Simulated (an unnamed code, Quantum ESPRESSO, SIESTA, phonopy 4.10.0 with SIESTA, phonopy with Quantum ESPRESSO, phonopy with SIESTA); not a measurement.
# LiH (Fm-3m): bases and programs for finite displacements, part 2 of 3

Aim: the phonons of LiH (Fm-3m) from the forces of several programs and bases.

Quantum ESPRESSO 7.5; DFT PBE, scalar-relativistic, plane waves, JTH PAW pseudopotentials (first level; the others are named where they enter).

So far, highest frequency (cm⁻¹): step 5 (force constants by phonopy, Quantum ESPRESSO PBE (own cell)) 1063.

The database entry behind the starting cell differs from later determinations by our own check (the deuteride, about 0.2 % short), so it need not match the best structure at ambient conditions.

## 7. Force constants by phonopy, SIESTA PBE DZP

Level of this step: DFT PBE, numerical atomic orbitals (DZP), PseudoDojo norm-conserving pseudopotentials converted to PSML (phonopy 4.10.0 with SIESTA).

Contents of phonons.py:

```python
import numpy as np
import phonopy

ph = phonopy.load('phonopy_disp.yaml', produce_fc=False, is_nac=False)
f = np.load('forces.npy')
ph.forces = f - f.mean(axis=1, keepdims=True)
ph.produce_force_constants()
ph.symmetrize_force_constants()
ph.run_mesh([2, 2, 2], is_gamma_center=True)
for q, w, x in zip(ph.mesh.qpoints, ph.mesh.weights, ph.mesh.frequencies):
    print('q', np.round(q, 4), 'weight', w, 'THz', np.round(x, 3))
ph.run_mesh([15, 15, 15], is_gamma_center=True)
ph.run_thermal_properties(temperatures=[100, 300], cutoff_frequency=0.05)
for t, F, S, C in zip(*ph.thermal_properties.thermal_properties):
    print(f'T {t:.0f} K  F {F:.3f} kJ/mol  S {S:.3f} J/K/mol  Cv {C:.3f} J/K/mol')
```

Launch:

```
> python phonons.py
```

What it wrote:

```text
q [0. 0. 0.] weight 1 THz [-0.    -0.     0.    17.665 17.665 17.665]
q [-0.5  0.   0. ] weight 4 THz [ 8.241  8.241 15.839 23.248 23.248 32.702]
q [-0.5 -0.5  0. ] weight 3 THz [ 9.805  9.805 12.853 25.031 25.031 31.952]
T 100 K  F 21.541 kJ/mol  S 1.820 J/K/mol  Cv 5.505 J/K/mol
T 300 K  F 19.597 kJ/mol  S 18.588 J/K/mol  Cv 27.200 J/K/mol
```

Numbers from this step:

```
highest optical zone-centre mode (no LO-TO term)                   : 589.2 cm⁻¹
lowest optical zone-centre mode                                    : 589.2 cm⁻¹
lowest mode on the q mesh (acoustic ones at the zone centre apart) : 274.9 cm⁻¹
```

No LO-TO term; unit eigenvectors of the mass-weighted matrix. The modes at Γ (shares of kinetic energy by element, %):

```
mode  frequency (cm⁻¹)  symmetry  Li %  H %
   1               0.0       T1u    87   13
   2               0.0       T1u    87   13
   3               0.0       T1u    87   13
   4             589.2       T1u    13   87
   5             589.2       T1u    13   87
   6             589.2       T1u    13   87
```

Frequencies (cm⁻¹) at each irreducible wavevector; negative means imaginary. Frequencies by wavevector:

```
q (fractions)  star  mode 1  mode 2  mode 3  mode 4  mode 5  mode 6
        0 0 0     1       0       0       0   589.2   589.2   589.2
     -0.5 0 0     4   274.9   274.9   528.3   775.5   775.5    1091
  -0.5 -0.5 0     3   327.1   327.1   428.7     835     835    1066
```

Phonopy, no LO-TO term. The phonon branches at the labelled points (cm⁻¹):

```
    point  branch 1  branch 2  branch 3  branch 4  branch 5  branch 6
        Γ         0         0         0       589       589       589
  halfway       272       272       335       736       736       873
        X       327       327       429       835       835      1066
  halfway       322       352       426       832       866      1054
        U       306       402       418       821       933      1018
jump to K       306       402       418       821       933      1018
  halfway       204       308       402       706       780       910
        Γ         0         0         0       589       589       589
  halfway       206       206       387       685       685       871
        L       275       275       528       776       776      1091
  halfway       292       343       481       802       879      1042
        W       345       399       399       852       971       971
  halfway       336       354       423       843       880      1042
        X       327       327       429       835       835      1066
```

The phonon branches as a text plot (rows in cm⁻¹):

```
   1068 |           ****                        ******        ***
   1023 |         **    **                     *      **    **
    977 |        *        ******              *         ****
    932 |       *        *   *  *            *         **   *
    886 |      *        *     *             *         *      **
    841 |          *******     * *                   * **********
    795 |     *  **       ****  * *        *     ******
    750 |    * **             ** *        *   ***
    704 |   * *                 * **        **
    659 |   **                   ****    ***
    614 | **                       **** **
    568 |*                             *
    523 |                                       *****
    477 |                                     **     **
    432 |          *************             *         ***  *****
    386 |       ***     **  **  *           *          ******
    341 |      *   *****      ** *         *         ** *********
    295 |     * ***     *****   * *       *      *******
    250 |    ***             **  ***          ***
    205 |   **                 **        *  **
    159 |  **                    ****   * **
    114 |  *                       **    *
     68 | *                         *** *
     23 |*                           ***
         Γ           X  U|K            Γ         L        W     X
```

The phonon density of states has structure finer than the step of the table below, so its rows give means over 50 cm⁻¹, whole bins alone (the curve runs from -10 to 1131 cm⁻¹). Peaks (cm⁻¹: height): H 815.4: 0.0143, 1016.4: 0.0110; Li 305.8: 0.0168, 427.8: 0.0134.

Phonopy on the run's constants, 21x21x21 mesh, Gaussian sigma 8.2 cm-1. Phonon density of states against wavenumber; means over each step; values in 1/cm⁻¹/cell:

```
wavenumber (cm⁻¹)        H       Li
               50   9.6e-6   7.8e-5
              100   4.1e-5   3.5e-4
              150   8.8e-5  0.00108
              200   1.3e-4  0.00279
              250   1.4e-4  0.00800
              300   9.8e-5   0.0160
              350   4.5e-5   0.0104
              400   4.2e-5  0.00801
              450   3.3e-5  0.00920
              500   4.2e-6  0.00324
              550   1.1e-6   1.5e-4
              600   5.4e-4   6.2e-5
              650  0.00179   1.3e-4
              700  0.00345   1.4e-4
              750  0.00718   1.1e-4
              800   0.0134   7.3e-5
              850  0.00869   3.5e-5
              900  0.00547   2.3e-5
              950  0.00434   2.0e-5
             1000  0.00835   2.8e-5
             1050  0.00576   1.4e-5
             1100   4.3e-4        0
```

The highest mode goes from 1063 cm⁻¹ in the first level to 1091 cm⁻¹ in the same cell.

## 8. The two compared: Quantum ESPRESSO PBE JTH PAW 50 (own cell) and SIESTA PBE DZP

Modes are matched by rank at each shared wavevector, so modes of unlike symmetry can be paired where their order differs.

The SIESTA run has an energy shift of 0.002 Ry.

Numbers from this step:

- root-mean-square difference: 16.25 cm⁻¹
- largest difference: 35.2 cm⁻¹
- root-mean-square difference on the path: 16.2 cm⁻¹
- largest difference on the path: 35.2 cm⁻¹

The 12 of 15 modes that differ most. Frequencies side by side:

```
q (reciprocal lattice)  mode  Quantum ESPRESSO PBE JTH PAW 50 (own cell) (cm⁻¹)  SIESTA PBE DZP (cm⁻¹)
                 0 0 0     4                                              579.5                  589.2
                 0 0 0     5                                              579.5                  589.2
                 0 0 0     6                                              579.5                  589.2
              -0.5 0 0     3                                              518.9                  528.3
              -0.5 0 0     4                                              768.5                  775.5
              -0.5 0 0     6                                               1063                   1091
           -0.5 -0.5 0     1                                              310.8                  327.1
           -0.5 -0.5 0     2                                              310.8                  327.1
           -0.5 -0.5 0     3                                              411.1                  428.7
           -0.5 -0.5 0     4                                              817.8                    835
           -0.5 -0.5 0     5                                              817.8                    835
           -0.5 -0.5 0     6                                               1031                   1066
```

Lines: Quantum ESPRESSO PBE JTH PAW 50 (own cell). Phonon branches along the path, in cm⁻¹:

```
  point  branch 1  branch 2  branch 3  branch 4  branch 5  branch 6
      Γ         0         0         0       580       580       580
halfway       264       264       328       725       725       849
      X       311       311       411       818       818      1031
halfway       306       336       409       816       847      1020
      U       292       389       402       807       911       989
      K       292       389       402       807       911       989
halfway       200       300       394       697       768       889
      Γ         0         0         0       580       580       580
halfway       202       202       380       677       677       851
      L       269       269       519       768       768      1063
halfway       282       331       469       791       862      1016
      W       333       384       384       836       946       946
halfway       322       339       407       827       861      1010
      X       311       311       411       818       818      1031
```

The same for SIESTA PBE DZP:

```
point  branch 1  branch 2  branch 3  branch 4  branch 5  branch 6
    Γ         0         0         0       589       589       589
    X       327       327       429       835       835      1066
    U       306       402       418       821       933      1018
    K       306       402       418       821       933      1018
    Γ         0         0         0       589       589       589
    L       275       275       528       776       776      1091
    W       345       399       399       852       971       971
    X       327       327       429       835       835      1066
```

The first set of phonon branches as a text plot (rows in cm⁻¹):

```
   1068 |                                        ****
   1023 |          ******                      **    **      ****
    977 |         *      ******               *        *** **
    932 |        *        ***  *             *          ****
    886 |       *       **   *  *                      *    **
    841 |      *      **      *  *          *        **  ********
    795 |     *  ************  *           *       ******       *
    750 |    *  *            ** * *            *****
    704 |     **               *** *      *  **
    659 |   **                   ****    * **
    614 |  **                      **** ***
    568 |**                          ***
    523 |                                       *****
    477 |                                     **     **
    432 |           ****  ******             *         **      **
    386 |        ***    ******  *           *           *******
    341 |      **      **     ** *         *          **  ******
    295 |     * ************    * *       *        *******     **
    250 |    ***            ***  * *          *******
    205 |   **                 ** *      *  **
    159 |  **                    ****   * **
    114 |  *                       **    *
     68 | *                         *** *
     23 |*                           ***
         Γ           X   K             Γ         L        W     X
```

Differences on the mesh leave out the acoustic modes at Γ and count each listed wavevector once.

The largest difference on the solved modes is 35.2 cm⁻¹, 3.3 % of the first level's highest frequency, between 1031 and 1066 cm⁻¹ as paired by rank.

## 9. Displaced cells, SIESTA PBE TZP

Strictly confined atomic orbitals (TZP) keep the basis small; forces then carry an error of the basis and a ripple from the real-space grid.

This step: DFT PBE, numerical atomic orbitals (TZP), PseudoDojo norm-conserving pseudopotentials converted to PSML (SIESTA 5.4.2).

Contents of forces.py:

```python
import os
import numpy as np
from ase.io import read, write
from ase.units import Rydberg
from ase.calculators.siesta import Siesta
from ase.calculators.siesta.parameters import Species
from glob import glob

def calculator(label):
    return Siesta(label='siesta', directory=label, command='mpirun -n 4 siesta < PREFIX.fdf > PREFIX.out', xc='PBE', basis_set='TZP',
                  energy_shift=0.01 * Rydberg, mesh_cutoff=800 * Rydberg, spin='non-polarized', pseudo_path=os.path.abspath('pseudo'), symlink_pseudos=True,
                  species=[Species(symbol=e, basis_set='TZP', pseudopotential=e + '.psml') for e in ['Li', 'H']],
                  fdf_arguments={'kgrid.MonkhorstPack': ['4 0 0 0.0', '0 4 0 0.0', '0 0 4 0.0'], 'SCF.DM.Tolerance': 1e-6, 'MaxSCFIterations': 200, 'SCF.MustConverge': True,
                                 'ElectronicTemperature': '0.01 eV', 'SCF.Mixer.Weight': 0.2, 'SCF.Mixer.History': 8, 'Diag.ParallelOverK': True, 'PAO.Polarization.NonPerturbative': True,
                                 'Grid.CellSampling': ['0.5 0.5 0.0', '0.5 0.0 0.5', '0.0 0.5 0.5']})

forces = []
for name in sorted(glob('POSCAR-*')):
    atoms = read(name, format='vasp')
    atoms.calc = calculator(name.replace('POSCAR', 'disp'))
    forces.append(atoms.get_forces())
    print(name, 'energy', round(atoms.get_potential_energy(), 6), 'eV  largest force', round(float(abs(forces[-1]).max()), 5), 'eV/A', flush=True)
np.save('forces.npy', np.array(forces))
```

Contents of POSCAR:

```
Li H 
 1.0000000000000000
    -2.0059641000000004    0.0000000000000000    2.0059641000000008
     0.0000000000000000    2.0059641000000012    2.0059641000000008
    -2.0059641000000004    2.0059641000000012    0.0000000000000000
 Li  H  
   1   1
Direct
  0.0000000000000000  0.0000000000000000 -0.0000000000000000
  0.5000000000000000  0.5000000000000000  0.5000000000000000
```

Contents of displace.py:

```python
import phonopy
from phonopy.interface.calculator import read_crystal_structure, write_supercells_with_displacements

cell, info = read_crystal_structure('POSCAR', interface_mode='vasp')
ph = phonopy.Phonopy(cell, supercell_matrix=[2, 2, 2], primitive_matrix='P')
ph.generate_displacements(distance=0.02)
write_supercells_with_displacements('vasp', ph.supercell, ph.supercells_with_displacements)
ph.save('phonopy_disp.yaml')
print(len(ph.supercells_with_displacements), 'displaced supercells of', len(ph.supercell), 'atoms')
```

Launch:

```
> python displace.py
> python forces.py
```

What it wrote:

```text
POSCAR-001 energy -1700.305463 eV  largest force 0.04604 eV/A
POSCAR-002 energy -1700.305555 eV  largest force 0.03965 eV/A
```

Worked out from the results:

```yaml
net_force_left_over_by_displaced_cell: 8.00e-5, 0 eV/Å
```

The largest force components lie between 0.040 and 0.046 eV/Å.

## 10. From forces to phonons, SIESTA PBE TZP

phonons.py is that of step 7.

Launch:

```
> python phonons.py
```

What it wrote:

```text
q [0. 0. 0.] weight 1 THz [-0.    -0.     0.    17.487 17.487 17.487]
q [-0.5  0.   0. ] weight 4 THz [ 8.204  8.204 15.986 23.374 23.374 32.749]
q [-0.5 -0.5  0. ] weight 3 THz [ 9.676  9.676 12.762 25.232 25.232 31.923]
T 100 K  F 21.574 kJ/mol  S 1.833 J/K/mol  Cv 5.546 J/K/mol
T 300 K  F 19.624 kJ/mol  S 18.617 J/K/mol  Cv 27.168 J/K/mol
```

Worked out from the results:

```
highest optical zone-centre mode (no LO-TO term)                   : 583.3 cm⁻¹
lowest optical zone-centre mode                                    : 583.3 cm⁻¹
lowest mode on the q mesh (acoustic ones at the zone centre apart) : 273.6 cm⁻¹
```

No LO-TO term; unit eigenvectors of the mass-weighted matrix. The modes at Γ (shares of kinetic energy by element, %):

```
mode  frequency (cm⁻¹)  symmetry  Li %  H %
   1               0.0       T1u    87   13
   2               0.0       T1u    87   13
   3               0.0       T1u    87   13
   4             583.3       T1u    13   87
   5             583.3       T1u    13   87
   6             583.3       T1u    13   87
```

Frequencies (cm⁻¹) at each irreducible wavevector; negative means imaginary. Frequencies by wavevector:

```
q (fractions)  star  mode 1  mode 2  mode 3  mode 4  mode 5  mode 6
        0 0 0     1       0       0       0   583.3   583.3   583.3
     -0.5 0 0     4   273.6   273.6   533.2   779.7   779.7    1092
  -0.5 -0.5 0     3   322.8   322.8   425.7   841.6   841.6    1065
```

The highest mode goes from 1063 cm⁻¹ in the first level to 1092 cm⁻¹ in the same cell.

## 11. The two compared: Quantum ESPRESSO PBE JTH PAW 50 (own cell) and SIESTA PBE TZP

Modes are paired by rank here, not by symmetry.

The SIESTA run has an energy shift of 0.01 Ry.

Worked out from the results:

- root-mean-square difference: 16.72 cm⁻¹
- largest difference: 34.23 cm⁻¹
- root-mean-square difference on the path: 17 cm⁻¹
- largest difference on the path: 34.2 cm⁻¹

[end of part 2 of 3]

[Host names and launcher messages were left out of these logs when they were recorded.]

[Logs are printed without paths, hosts, clocks, repeated set-up lines and the standing remarks that a program may print on its own settings, such as how far it seeks lower states.]

[Hosts, paths, dates, database ids (printed as entryN), source tags and the programs' standing remarks are cut or masked in the printed files.]
